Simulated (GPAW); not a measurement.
# Complete-basis limit of the RPA correlation energy of SnSe₂ from a series of response cutoffs

SnSe₂ in the space group P-3m1 is a layered crystal, and the weak attraction between its layers is a reason to use the random-phase approximation (RPA). The price is slow convergence: the correlation energy keeps falling as the response cutoff $E_c$, the largest plane-wave energy kept in the density response, is raised. We take a cell expanded by 4 % from the measured volume, as needed for one point of an energy–volume curve. From four cutoffs we seek the limit of the energy, its value at a fifth and higher cutoff withheld from the fit, and what the rate of convergence says of the electron density.

## The missing tail

In Hartree units the RPA correlation energy is

$$E=\int_{-\infty}^{\infty}\frac{d\omega}{4\pi}\,\mathrm{Tr}\left[\ln(1-\chi_0v)+\chi_0v\right],\qquad v=\frac{4\pi}{q^2}.$$

At large momentum transfer $q$ the product $\chi_0v$ is small, and the bracket reduces to $-(\chi_0v)^2/2$, the second-order ring. The electrons' initial momenta can also be neglected there. For a uniform gas of density $n$ this gives

$$\chi_0(q,i\omega)\to-\frac{nq^2}{\omega^2+q^4/4}.$$

The frequency integral then leaves $-n^2v^2/(2q^2)$ for each $q$. This describes two electrons scattered into plane waves $\mathbf q$ and $-\mathbf q$ at the cost $q^2$. The part beyond a cutoff $q_c$ is

$$\Delta E=-\frac V2n^2\int_{q>q_c}\frac{d^3q}{(2\pi)^3}\frac{(4\pi/q^2)^2}{q^2}=-\frac43\frac{n^2V}{q_c^3}.$$

A calculation cut off at $q_c$ lacks this negative part. With $q_c^2=2E_c$,

$$E(E_c)=E_\infty+A\,E_c^{-3/2},\qquad A=\frac43\frac{n^2V}{2^{3/2}}.$$

In a crystal $n^2$ becomes the cell average $\langle n(\mathbf r)^2\rangle$, provided that $q_c$ is large against the wave vectors on which the density varies. The energy is then a straight line in $X=10^4(E_c/\mathrm{eV})^{-3/2}$, with the limit as its intercept.

| quantity | symbol | value | unit | origin |
| --- | --- | --- | --- | --- |
| response cutoff of the withheld run | $E_c^*$ | 292.3 | eV | setting of the series |
| volume of the cell | $V$ | 80.27 | Å³ | from the cell |
| next to highest fitted cutoff | $E_{c,1}$ | 233.8 | eV | setting of the series |
| highest fitted cutoff | $E_{c,2}$ | 263 | eV | setting of the series |
| energy there (from the table) | $E_1$ | −26.257 | eV | computed [1] |
| energy there (from the table) | $E_2$ | −26.493 | eV | computed [1] |
| valence electrons in the cell | $N_e$ | 26 | – | computed [2] |

[1] Computed: GPAW 26.7.0, EXX+RPA on PBE, plane waves, PAW.

[2] Computed: GPAW 26.7.0, DFT, PBE, plane waves, PAW.

Constants: $E_h$ = 27.211 eV; $a_B$ = 0.52918 Å.

## The line through four cutoffs

Fitted runs; u = X less its mean, w = E less its mean; the sums of the last two columns are S_xx and S_xy (computed: GPAW 26.7.0, EXX+RPA on PBE, plane waves, PAW):

| E_c (eV) | X | E (eV) | u | w | u² | u·w |
| --- | --- | --- | --- | --- | --- | --- |
| 175.4 | 4.3048 | −25.516 | 1.08888 | 0.5390 | 1.1857 | 0.5869 |
| 204.6 | 3.4170 | −25.954 | 0.20108 | 0.1010 | 0.0404 | 0.0203 |
| 233.8 | 2.7973 | −26.257 | −0.41862 | −0.2020 | 0.1752 | 0.0846 |
| 263.0 | 2.3446 | −26.493 | −0.87132 | −0.4380 | 0.7592 | 0.3816 |
| sum | 12.8637 | −104.220 |  |  | 2.1605 | 1.0734 |
| mean | 3.21592 | −26.0550 |  |  |  |  |

The least-squares slope and intercept are

$$b=\frac{S_{xy}}{S_{xx}}=\frac{1.0734}{2.1605}=0.4968\ \mathrm{eV},$$

$$E_\infty=\bar E-b\bar X=-26.0550-0.4968\times3.21592=-27.6527\ \mathrm{eV}.$$

Residuals of the line, E less (intercept + slope × X) (arithmetic):

| X | E | line | residual |
| --- | --- | --- | --- |
| 4.3048 | −25.516 | −25.5141 | −0.0019 |
| 3.4170 | −25.954 | −25.9551 | 0.0011 |
| 2.7973 | −26.257 | −26.2630 | 0.0060 |
| 2.3446 | −26.493 | −26.4879 | −0.0051 |

For the scatter we square the four residuals $r_i$, add them, divide by $n_r-2=2$, where $n_r=4$ is the number of rows, and take the root:

$$s=\sqrt{\frac{\sum r_i^2}{n_r-2}}=0.0058\ \mathrm{eV}.$$

## One step beyond the fit

At the withheld cutoff,

$$X^*=10^4\times292.3^{-3/2}=2.001,$$

$$E^*=-27.6527+0.4968\times2.001=-26.659\ \mathrm{eV}.$$

The standard error of this prediction is

$$\sigma_{\rm pred}=s\sqrt{1+\frac1{n_r}+\frac{(X^*-\bar X)^2}{S_{xx}}}=0.0058\sqrt{1+\frac14+\frac{(2.001-3.21592)^2}{2.1605}}=0.0081\ \mathrm{eV}.$$

The energy still missing there is far larger:

$$E^*-E_\infty=bX^*=0.4968\times2.001=0.994\ \mathrm{eV}.$$

## A slower rival

To see how much rests on the exponent, we put $E=E_{\infty,1/E}+B/E_c$ through the two highest fitted rows:

$$B=\frac{-26.257-(-26.493)}{1/233.8-1/263.0}=497.0\ \mathrm{eV^2},$$

$$E^*_{1/E}=-26.493-497.0\left(\frac1{263.0}-\frac1{292.3}\right)=-26.682\ \mathrm{eV},$$

$$E_{\infty,1/E}=-26.493-\frac{497.0}{263.0}=-28.38\ \mathrm{eV}.$$

## The slope as a density

A uniform gas with the mean valence density has $n=N_e/V$. The cell volume in atomic units is $80.27/0.52918^3=541.7$ bohr³. Since $A$ is an energy to the power 5/2, the conversion to eV brings in $27.211^{5/2}$, and the definition of $X$ brings in $10^{-4}$:

$$b_{\rm unif}=\frac43\times\frac{26^2}{541.7}\times2^{-3/2}\times27.211^{5/2}\times10^{-4}=0.227\ \mathrm{eV}.$$

Read literally, the fitted slope gives $\langle n^2\rangle/\langle n\rangle^2=0.4968/0.227\approx2.2$. The ratio can't be below one, because the mean of a square is never less than the square of the mean.

| step | symbol | value | unit |
| --- | --- | --- | --- |
| slope in X | $b$ | 0.4968 | eV |
| complete-basis limit, the intercept | $E_\infty$ | −27.6527 | eV |
| scatter about the line | $s$ | 0.0058 | eV |
| X at the withheld cutoff | $X^*$ | 2.001 | – |
| predicted correlation energy | $E^*$ | −26.659 | eV |
| standard error of a prediction at the withheld row | $\sigma_{\rm pred}$ | 0.0081 | eV |
| energy still missing at that cutoff | $E^*-E_\infty$ | 0.994 | eV |
| slope of the 1/E_c rival through the two highest fitted rows | $B$ | 497.0 | eV² |
| its prediction at the withheld cutoff | $E^*_{1/E}$ | −26.682 | eV |
| its limit | $E_{\infty,1/E}$ | −28.38 | eV |
| slope in X that a uniform gas of the mean valence density would give | $b_{\rm unif}$ | 0.227 | eV |

| quantity | by hand | reference | unit | hand value less reference |
| --- | --- | --- | --- | --- |
| correlation energy at the withheld cutoff, E^(−3/2) line | −26.659 | −26.664 (a) | eV | +0.0050 |
| the same, 1/E_c rival | −26.682 | −26.664 (a) | eV | −0.018 |
| slope of a uniform gas, against the fitted slope | 0.227 | 0.497 (b) | eV | −0.270 (−54 %) |
| limit, against the program's own line through the four highest cutoffs, the withheld one included | −27.6527 | −27.67 (c) | eV | +0.017 |

(a) Full calculation of the withheld cutoff, by GPAW 26.7.0, EXX+RPA on PBE, plane waves, PAW.

(b) The fit above.

(c) Full calculation, as in [1].

## What the comparison supports

The line agrees with the RPA calculation at the withheld cutoff: the difference of 0.005 eV lies within the standard error of prediction. The residuals, negative at both ends and positive between, might suggest a smooth bend. The withheld point also lies about 0.005 eV below the line, much like the last fitted one. Deviations this small neither establish a bend nor rule one out, and even a slight bend of this kind would lower the intercept by far more than the scatter.

The rival misses by 0.018 eV, but it passes through two rows and the line is fitted to four. For a fair comparison we draw the $E_c^{-3/2}$ law through the same two rows. Its slope is (−26.257 + 26.493)/(2.7973 − 2.3446) = 0.5213 eV, and at the withheld cutoff it gives −26.493 − 0.5213 × (2.3446 − 2.001) = −26.672 eV. That is too low by 26.672 − 26.664 = 0.008 eV, less than half the rival's miss. With all four rows fitted, the $1/E_c$ law again misses by more and also scatters more widely. The runs thus favour $-3/2$ over $-1$.

They don't single out $-3/2$, however. A slightly slower power fits the four rows just as well and comes about as close to the withheld energy, yet its limit is lower by far more than the scatter. Among such neighbouring powers the choice rests on the derivation, and the limit depends on that choice.

The slope is in keeping with an uneven density, as expected for a crystal with compact atomic shells and nearly empty gaps between its layers, but it understates how uneven. The 26 valence electrons include the ten 4d electrons of tin. Spread evenly through a sphere of radius 1 Å, about 4 Å³, these ten alone would contribute roughly $(10/26)^2\times80/4\approx3$ to the ratio, and the real 4d shell is more compact. A plausible reason, which the series doesn't test, is that the cutoffs are not yet large against the wave vectors of the 4d density. The number of bands also rises with the cutoff, so the slope reflects a joint truncation and is at best a rough measure of $\langle n^2\rangle$.

This bears on the limit too. The $E_c^{-3/2}$ law gives −27.65 eV, and the program's own line agrees to about 0.02 eV, but it uses the same law and shares three of the four rows, so it tests stability alone. If the 4d electrons make the slope steeper at higher cutoffs, the true limit lies lower. The ratio of about 3 estimated for these electrons alone corresponds to a slope of 3 × 0.227 = 0.68 eV. If that slope applied from the withheld cutoff onwards, the limit would drop by (0.68 − 0.497) × 2.001 = 0.37 eV. A gradual rise would lower it less and a more compact shell would lower it more, so this is a rough size and not a bound. The intercept is therefore far less certain than the small scatter about the line suggests.

All five energies also share one rather coarse mesh of k points and one frequency grid, and the series says nothing about the errors of either. Along an energy–volume curve part of the doubt may cancel, since the compact 4d shell should change little when the cell expands, but a single volume can't show how much.

Wall times in the study that this comes from, which may hold more runs than are used here (GPAW, PBE, SnSe2, 3 atoms, cutoff 450 eV), all on 4 MPI ranks of Arm Neoverse V1, shared host:

| run | k-mesh | runs | wall time |
| --- | --- | --- | --- |
| SCF | 6×6×4 | 5 | 6 to 6.3 s each |
| whole script | 3×3×2 | 1 | 8.8 min |

[Starting structures of one or more of these runs were taken from the Crystallography Open Database.]
